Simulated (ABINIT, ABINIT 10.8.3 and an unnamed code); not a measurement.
# K2MgH4 (I4/mmm): one GW calculation in two programs

At matched settings, how closely do two programs agree for K2MgH4 (I4/mmm)?

Program: ABINIT 10.8.3 and the unnamed code. Level of theory: LDA and many-body steps on it, plane waves. Results are calculated unless marked as measured.

## (1) Set-up

The structure is tetragonal, space group I4/mmm (No. 139). Conventional cell: a = 4.036 Å, b = 4.036 Å, c = 13.592 Å, α = 90.00°, β = 90.00°, γ = 90.00°. K has 9 H at 2.77 to 2.86 Å nearest. Nearest to Mg lie 6 H at 2.00 to 2.02 Å. Nearest to H lie 1 Mg at 2.00 Å and 5 K at 2.77 to 2.85 Å and 4 H at 2.84 Å. H has 2 Mg at 2.02 Å and 8 H at 2.84 to 2.85 Å and 4 K at 2.86 Å nearest. Farther neighbours are not listed.

The cell and positions come from the Crystallography Open Database and are kept as given unless a step says otherwise.

## (2) Empty states on the mesh, 4×4×4 mesh, 293 bands

This step: ABINIT 10.8.3; DFT, LDA, plane waves, norm-conserving pseudopotentials.

The sums over transitions need many empty states on a uniform mesh; this step solves for them.

run.abi

```
acell 3*1.0 Angstrom
rprim 
  -2.018050000000 2.018050000000 6.796050000000
  2.018050000000 -2.018050000000 6.796050000000
  2.018050000000 2.018050000000 -6.796050000000
ntypat 3
znucl 19 12 1
natom 7
typat 1 1 2 3 3 3 3
xred 
  0.351300000000 0.351300000000 0.000000000000
  0.648700000000 0.648700000000 0.000000000000
  0.000000000000 0.000000000000 0.000000000000
  0.147200000000 0.147200000000 0.000000000000
  0.852800000000 0.852800000000 0.000000000000
  0.500000000000 0.000000000000 0.500000000000
  0.000000000000 0.500000000000 0.500000000000
pp_dirpath "pseudos"
pseudos "K.upf, Mg.upf, H.upf"
ecut 38
ngkpt 4 4 4
nshiftk 1
shiftk 0 0 0
kptopt 1
chksymbreak 0
iscf -2
irdden 1
istwfk *1
nband 293
nbdbuf 26
tolwfr 1e-09
nstep 60
prtvol 0
indata_prefix "in"
outdata_prefix "out"
tmpdata_prefix "tmp"
```

Command:

```sh
$ OMP_NUM_THREADS=1 mpirun -n 4 abinit run.abi > log
```

Numbers of over 12 decimals in the logs are rounded to 6 here.

Log:

```text
.Version 10.8.3 of ABINIT. v10.8.2 released Aug 2026.

 Symmetries : space group I4/m m m (#139); Bravais tI (body-center tetrag.)
[... echo of the input left out ...]
== DATASET  1 ==================================================================
-   mpi_nproc: 4, omp_nthreads: 1 (-1 if OMP is not activated)

--- !DatasetInfo
iteration_state: {dtset: 1, }
dimensions: {natom: 7, nkpt: 13, mband: 293, nsppol: 1, nspinor: 1, nspden: 1, mpw: 8435, }
cutoff_energies: {ecut:  38.0, pawecutdg:  -1.0, }
[...]
3.52176    3.52624    3.52832    3.52832    3.53529    3.55243    3.55889    3.55889
   3.55910    3.57167    3.62038    3.63960    3.63970    3.64665    3.64952    3.66255
   3.66417    3.67455    3.67577    3.68420    3.69255
 prteigrs : prtvol=0 or 1, do not print more k-points.

== END DATASET(S) ==============================================================
================================================================================

 -outvars: echo values of variables after computation  --------
            nband         293
             nkpt          13
          spgroup         139
 [... the other variables as echoed above ...]

 Calculation completed.
```

Wall time 11 min (4 MPI ranks of Arm Neoverse V1, shared host); peak memory 0.95 GiB; 45 min of CPU time.

Numbers from this step:

* gap: 2.994 eV
* k of the valence top: 0, 0, 0
* k of the conduction bottom: -0.25, 0.25, 0
* least direct gap: 3.375 eV
* k points computed: 13
* lowest point of the top converged band, above the valence top: 91.3843 eV

On this mesh the gap is 2.994 eV.

The density comes from a self-consistent run that is not shown.

## (3) Screening, 4×4×4 mesh, 118 bands, screening to 141.5 eV

The RPA dielectric matrix is built and inverted for each q.

This step: RPA screening on LDA, plane waves, norm-conserving pseudopotentials.

Edit run.abi of step 2 so:

```diff
@@ -25,10 +25,11 @@
 chksymbreak 0
-iscf -2
-irdden 1
 istwfk *1
-nband 293
-nbdbuf 26
-tolwfr 1e-09
-nstep 60
-prtvol 0
+occopt 1
+irdwfk 1
+optdriver 3
+nband 118
+ecuteps 5.2
+inclvkb 2
+awtr 1
+symchi 1
 indata_prefix "in"
```

Log:

```text
.Version 10.8.3 of ABINIT. v10.8.2 released Aug 2026.

 Symmetries : space group I4/m m m (#139); Bravais tI (body-center tetrag.)
[... echo of the input left out ...]
== DATASET  1 ==================================================================
-   mpi_nproc: 4, omp_nthreads: 1 (-1 if OMP is not activated)

--- !DatasetInfo
iteration_state: {dtset: 1, }
dimensions: {natom: 7, nkpt: 13, mband: 118, nsppol: 1, nspinor: 1, nspden: 1, mpw: 8435, }
cutoff_energies: {ecut:  38.0, pawecutdg:  -1.0, }
electrons: {nelect:   3.20000000E+01, charge:   0.00000000E+00, occopt:   1.00000000E+00, tsmear:   1.00000000E-02, }

 SCREENING: Calculation of the susceptibility and dielectric matrices

 Based on a program developped by R.W. Godby, V. Olevano, G. Onida, and L. Reining.
 Incorporated in ABINIT by V. Olevano, G.-M. Rignanese, and M. Torrent.
.Using double precision arithmetic ; gwpc =  8

[... cell and pseudopotentials left out ...]
--------------------------------------------------------------------------------

 ==== K-mesh for the wavefunctions ====
 Number of points in the irreducible wedge :    13
[... list of points left out ...]
 Together with 16 symmetry operations and time-reversal symmetry
 yields    64 points in the full Brillouin Zone.

 ==== Q-mesh for the screening function ====
 Number of points in the irreducible wedge :    13
[... list of points left out ...]
 Together with 16 symmetry operations and time-reversal symmetry
 yields    64 points in the full Brillouin Zone.

 setmesh: FFT mesh size selected  =    72x   72x   72
          total number of points  =       373248

 vcoul_init : cutoff-mode = AUXILIARY_FUNCTION
 q-points for optical limit:   1
     1)      0.000010    0.000020    0.000030

- screening: taking advantage of time-reversal symmetry
- Maximum band index for partially occupied states nbvw = 16
- Remaining bands to be divided among processors   nbcw = 102
- Number of bands treated by each node ~25

 Number of electrons calculated from density =   32.0000; Expected =   32.0000
 average of density, n =  0.042832
 r_s =    1.7730
 omega_plasma =   19.9637 [eV]

 calculating chi0 at frequencies [eV] :
  1    0.000000E+00    0.000000E+00
  2    0.000000E+00    1.996375E+01

--------------------------------------------------------------------------------
  q-point number  1        q = ( 0.000000, 0.000000, 0.000000) [r.l.u.]
--------------------------------------------------------------------------------
[... chi0 elements left out ...]
 For q-point:  0.000010 0.000020 0.000030
  dielectric constant =   3.2092
  dielectric constant without local fields =   3.6124

  Average fulfillment of the sum rule on Im[epsilon] for q-point    1 :     57.73  [%]
[... wings left out ...]
  q-point number  2        q = ( 0.250000, 0.000000, 0.000000) [r.l.u.]
--------------------------------------------------------------------------------
[... chi0 elements left out ...]
  Average fulfillment of the sum rule on Im[epsilon] for q-point    2 :     63.26  [%]

 [... 11 further q-points ...]
```

Elapsed: 21 min, on 4 MPI ranks; peak memory 14 GiB.

Numbers from this step:

| Property | Result |
| --- | --- |
| ε∞ with local fields, on this mesh, along the program's q direction | 3.209 |
| the same without local fields | 3.612 |
| plasma frequency | 19.96 eV |
| plane waves in the screening matrix | 409 |

Local fields lower ε∞ by 11 %.

## (4) ABINIT, norm-conserving, Godby-Needs plasmon pole

The self-energy is evaluated for the states that the input lists, and the levels follow from it, in one-shot runs by the linearised quasiparticle equation.

This step: G0W0 on LDA, plane waves, norm-conserving pseudopotentials.

Edit run.abi of step 3 so:

```diff
@@ -28,8 +28,19 @@
 irdwfk 1
-optdriver 3
+optdriver 4
 nband 118
+gwcalctyp 0
+ecutsigx 38
+symsigma 1
+nkptgw 3
+kptgw 
+  0.0000000000 0.0000000000 0.0000000000
+  -0.2500000000 0.2500000000 0.0000000000
+  -0.2500000000 0.2500000000 0.2500000000
+bdgw 
+  15 18
+  15 18
+  15 18
 ecuteps 5.2
-inclvkb 2
-awtr 1
-symchi 1
+irdscr 1
+ppmodel 1
 indata_prefix "in"
```

Log:

```text
.Version 10.8.3 of ABINIT. v10.8.2 released Aug 2026.

 Symmetries : space group I4/m m m (#139); Bravais tI (body-center tetrag.)
[... echo of the input left out ...]
== DATASET  1 ==================================================================
-   mpi_nproc: 4, omp_nthreads: 1 (-1 if OMP is not activated)

--- !DatasetInfo
iteration_state: {dtset: 1, }
dimensions: {natom: 7, nkpt: 13, mband: 118, nsppol: 1, nspinor: 1, nspden: 1, mpw: 8435, }
cutoff_energies: {ecut:  38.0, pawecutdg:  -1.0, }
electrons: {nelect:   3.20000000E+01, charge:   0.00000000E+00, occopt:   1.00000000E+00, tsmear:   1.00000000E-02, }

 SIGMA: Calculation of the GW corrections

 Based on a program developped by R.W. Godby, V. Olevano, G. Onida, and L. Reining.
 Incorporated in ABINIT by V. Olevano, G.-M. Rignanese, and M. Torrent.
.Using double precision arithmetic ; gwpc =  8

[... cell and pseudopotentials left out ...]
--------------------------------------------------------------------------------

 ==== K-mesh for the wavefunctions ====
 Number of points in the irreducible wedge :    13
[... list of points left out ...]
 Together with 16 symmetry operations and time-reversal symmetry
 yields    64 points in the full Brillouin Zone.

 ==== Q-mesh for screening function ====
 Number of points in the irreducible wedge :    13
[... list of points left out ...]
 Together with 16 symmetry operations and time-reversal symmetry
 yields    64 points in the full Brillouin Zone.

 vcoul_init : cutoff-mode = AUXILIARY_FUNCTION
 q-points for optical limit:   1
     1)      0.000010    0.000020    0.000030
 setmesh: FFT mesh size selected  =    45x   45x   45
          total number of points  =        91125

 Number of electrons calculated from density =   32.0000; Expected =   32.0000
 average of density, n =  0.042832
 r_s =    1.7730
 omega_plasma =   19.9637 [eV]

 === KS Band Gaps ===
  >>>> For spin  1
   Minimum direct gap =   3.3747 [eV], located at k-point      :  -0.2500  0.2500  0.2500
   Fundamental gap    =   2.9938 [eV], Top of valence bands at :   0.0000  0.0000  0.0000
                                       Bottom of conduction at :  -0.2500  0.2500  0.0000
 SIGMA fundamental parameters:
 PLASMON POLE MODEL  1
 number of plane-waves for SigmaX                 8435
 number of plane-waves for SigmaC and W            409
 number of plane-waves for wavefunctions          8435
 number of bands                                   118
 number of independent spin polarizations            1
 number of spinorial components                      1
 number of k-points in IBZ                          13
 number of q-points in IBZ                          13
 number of symmetry operations                      16
 number of k-points in BZ                           64
 number of q-points in BZ                           64
 number of frequencies for dSigma/dE                 9
 frequency step for dSigma/dE [eV]                0.25
 number of omega for Sigma on real axis              0
 max omega for Sigma on real axis  [eV]           0.00
 zcut for avoiding poles [eV]                     0.10

 EPSILON^-1 parameters (SCR file):
 dimension of the eps^-1 matrix on file            409
 dimension of the eps^-1 matrix used               409
 number of plane-waves for wavefunctions          8435
 number of bands                                   118
 number of q-points in IBZ                          13
 number of frequencies                               2
 number of real frequencies                          1
 number of imag frequencies                          1

 matrix elements of self-energy operator (all in [eV])

 Perturbative Calculation

--- !SelfEnergy_ee
iteration_state: {dtset: 1, }
kpoint     : [   0.000,    0.000,    0.000, ]
spin       : 1
KS_gap     :    4.835
QP_gap     :    7.013
Delta_QP_KS:    2.178
data: !SigmaeeData |
     Band     E0 <VxcDFT>   SigX SigC(E0)      Z dSigC/dE  Sig(E)    E-E0       E
       15   0.565 -10.032 -13.415   1.679   0.789  -0.267 -11.377  -1.345  -0.780
       16   1.444 -10.792 -13.960   1.696   0.783  -0.277 -11.944  -1.152   0.292
       17   6.279  -8.690  -4.211  -3.227   0.820  -0.219  -7.663   1.027   7.305
       18   6.498  -8.662  -3.412  -3.377   0.826  -0.210  -7.114   1.548   8.045

--- !SelfEnergy_ee
iteration_state: {dtset: 1, }
kpoint     : [  -0.250,    0.250,    0.000, ]
spin       : 1
KS_gap     :    3.675
QP_gap     :    6.116
Delta_QP_KS:    2.441
data: !SigmaeeData |
     Band     E0 <VxcDFT>   SigX SigC(E0)      Z dSigC/dE  Sig(E)    E-E0       E
       15   0.337 -10.646 -14.171   1.979   0.777  -0.287 -11.846  -1.200  -0.863
       16   0.763 -10.370 -13.793   1.713   0.787  -0.270 -11.717  -1.346  -0.584
[...]
--- !SelfEnergy_ee
iteration_state: {dtset: 1, }
kpoint     : [  -0.250,    0.250,    0.250, ]
spin       : 1
KS_gap     :    3.375
QP_gap     :    5.773
Delta_QP_KS:    2.398
data: !SigmaeeData |
     Band     E0 <VxcDFT>   SigX SigC(E0)      Z dSigC/dE  Sig(E)    E-E0       E
[...]
16   1.258 -10.406 -13.600   1.555   0.790  -0.265 -11.701  -1.295  -0.038
       17   4.632  -7.889  -3.473  -3.092   0.833  -0.200  -6.786   1.103   5.735
       18   5.705  -8.311  -3.891  -3.148   0.825  -0.213  -7.262   1.049   6.754

== END DATASET(S) ==============================================================
================================================================================

 -outvars: echo values of variables after computation  --------
           etotal      0.0000000000E+00
            nband         118
             nkpt          13
          spgroup         139
 [... the other variables as echoed above ...]

 Calculation completed.
```

Elapsed: 1.7 min, on 4 MPI ranks; peak memory 11 GiB.

This step gave:

```yaml
g0w0_gap_on_the_points_computed: 5.241 eV
starting_gap_on_the_mesh: 2.994 eV
k_of_the_valence_top: 0, 0, 0
k_of_the_conduction_bottom: -0.25, 0.25, 0
z_at_the_valence_top: 0.783
z_at_the_conduction_bottom: 0.83
least_direct_g0w0_gap_on_the_computed_points: 5.773 eV
```

The gap on the mesh goes from 2.99 eV to 5.24 eV, a correction of +2.25 eV.

## (5) Screening, 4×4×4 mesh, 118 bands, screening to 141.5 eV

This step: RPA screening on LDA, plane waves, norm-conserving pseudopotentials.

Edit run.abi of step 4 so:

```diff
@@ -28,19 +28,14 @@
 irdwfk 1
-optdriver 4
+optdriver 3
 nband 118
-gwcalctyp 0
-ecutsigx 38
-symsigma 1
-nkptgw 3
-kptgw 
-  0.0000000000 0.0000000000 0.0000000000
-  -0.2500000000 0.2500000000 0.0000000000
-  -0.2500000000 0.2500000000 0.2500000000
-bdgw 
-  15 18
-  15 18
-  15 18
 ecuteps 5.2
-irdscr 1
-ppmodel 1
+inclvkb 2
+awtr 1
+symchi 1
+gwcalctyp 2
+nfreqre 16
+freqremax 40 eV
+nfreqim 8
+spmeth 1
+nomegasf 120
 indata_prefix "in"
@@ -48 +43,2 @@
 tmpdata_prefix "tmp"
+gwmem 10
```

Log:

```text
.Version 10.8.3 of ABINIT. v10.8.2 released Aug 2026.

 Symmetries : space group I4/m m m (#139); Bravais tI (body-center tetrag.)
[... echo of the input left out ...]
== DATASET  1 ==================================================================
-   mpi_nproc: 4, omp_nthreads: 1 (-1 if OMP is not activated)

--- !DatasetInfo
iteration_state: {dtset: 1, }
dimensions: {natom: 7, nkpt: 13, mband: 118, nsppol: 1, nspinor: 1, nspden: 1, mpw: 8435, }
cutoff_energies: {ecut:  38.0, pawecutdg:  -1.0, }
electrons: {nelect:   3.20000000E+01, charge:   0.00000000E+00, occopt:   1.00000000E+00, tsmear:   1.00000000E-02, }

 SCREENING: Calculation of the susceptibility and dielectric matrices

 Based on a program developped by R.W. Godby, V. Olevano, G. Onida, and L. Reining.
 Incorporated in ABINIT by V. Olevano, G.-M. Rignanese, and M. Torrent.
.Using double precision arithmetic ; gwpc =  8

[... cell and pseudopotentials left out ...]
--------------------------------------------------------------------------------

 ==== K-mesh for the wavefunctions ====
 Number of points in the irreducible wedge :    13
[... list of points left out ...]
 Together with 16 symmetry operations and time-reversal symmetry
 yields    64 points in the full Brillouin Zone.

 ==== Q-mesh for the screening function ====
 Number of points in the irreducible wedge :    13
[... list of points left out ...]
 Together with 16 symmetry operations and time-reversal symmetry
 yields    64 points in the full Brillouin Zone.

 setmesh: FFT mesh size selected  =    72x   72x   72
          total number of points  =       373248

 vcoul_init : cutoff-mode = AUXILIARY_FUNCTION
 q-points for optical limit:   1
     1)      0.000010    0.000020    0.000030

- screening: taking advantage of time-reversal symmetry
- Maximum band index for partially occupied states nbvw = 16
- Remaining bands to be divided among processors   nbcw = 102
- Number of bands treated by each node ~25

 Number of electrons calculated from density =   32.0000; Expected =   32.0000
 average of density, n =  0.042832
 r_s =    1.7730
 omega_plasma =   19.9637 [eV]

 calculating chi0 at frequencies [eV] :
  1    0.000000E+00    0.000000E+00
  2    2.666667E+00    0.000000E+00
  3    5.333333E+00    0.000000E+00
[...]
23    0.000000E+00    5.084419E+01
 24    0.000000E+00    7.158918E+01

--------------------------------------------------------------------------------
  q-point number  1        q = ( 0.000000, 0.000000, 0.000000) [r.l.u.]
--------------------------------------------------------------------------------
[... chi0 elements left out ...]
  [... further frequencies ...]

 No. of calculated frequencies >  15, stop printing
 For q-point:  0.000010 0.000020 0.000030
  dielectric constant =   3.2303
  dielectric constant without local fields =   3.6390

  Average fulfillment of the sum rule on Im[epsilon] for q-point    1 :     57.74  [%]
[... wings left out ...]
  q-point number  2        q = ( 0.250000, 0.000000, 0.000000) [r.l.u.]
--------------------------------------------------------------------------------
[... chi0 elements left out ...]
  [... further frequencies ...]

 No. of calculated frequencies >  15, stop printing
  Average fulfillment of the sum rule on Im[epsilon] for q-point    2 :     63.27  [%]

 [... 11 further q-points ...]
```

Run time: 35 min. Hardware: 4 MPI ranks; peak memory 2.6 GiB.

This step gave:

| Property | Result |
| --- | --- |
| ε∞ with local fields, on this mesh, along the program's q direction | 3.230 |
| the same without local fields | 3.639 |
| plasma frequency | 19.96 eV |
| plane waves in the screening matrix | 409 |

(Continued in part 2 of 3.)

[Paths, hosts, dates, memory and timing lines, banners, echoed tables and standing remarks are left out of the program output.]

[Logs are printed without paths, hosts, clocks, repeated set-up lines and the standing remarks that a program may print on its own settings, such as how far it seeks lower states.]

[Runs of the session that timed out or met a known fault of the program may be left out.]

[Hosts, paths, dates, database ids (printed as entryN), source tags and the programs' standing remarks are cut or masked in the printed files.]

[G0W0 gaps are taken among the corrected bands and points alone; a level outside them can change the order at an edge.]

[Where the unnamed code stands beside ABINIT at settings called matched, ABINIT's density can come from a denser mesh and the files from another edition; pairs whose starting gaps differed by over 0.03 eV were left out, so agreement reads better than it is.]
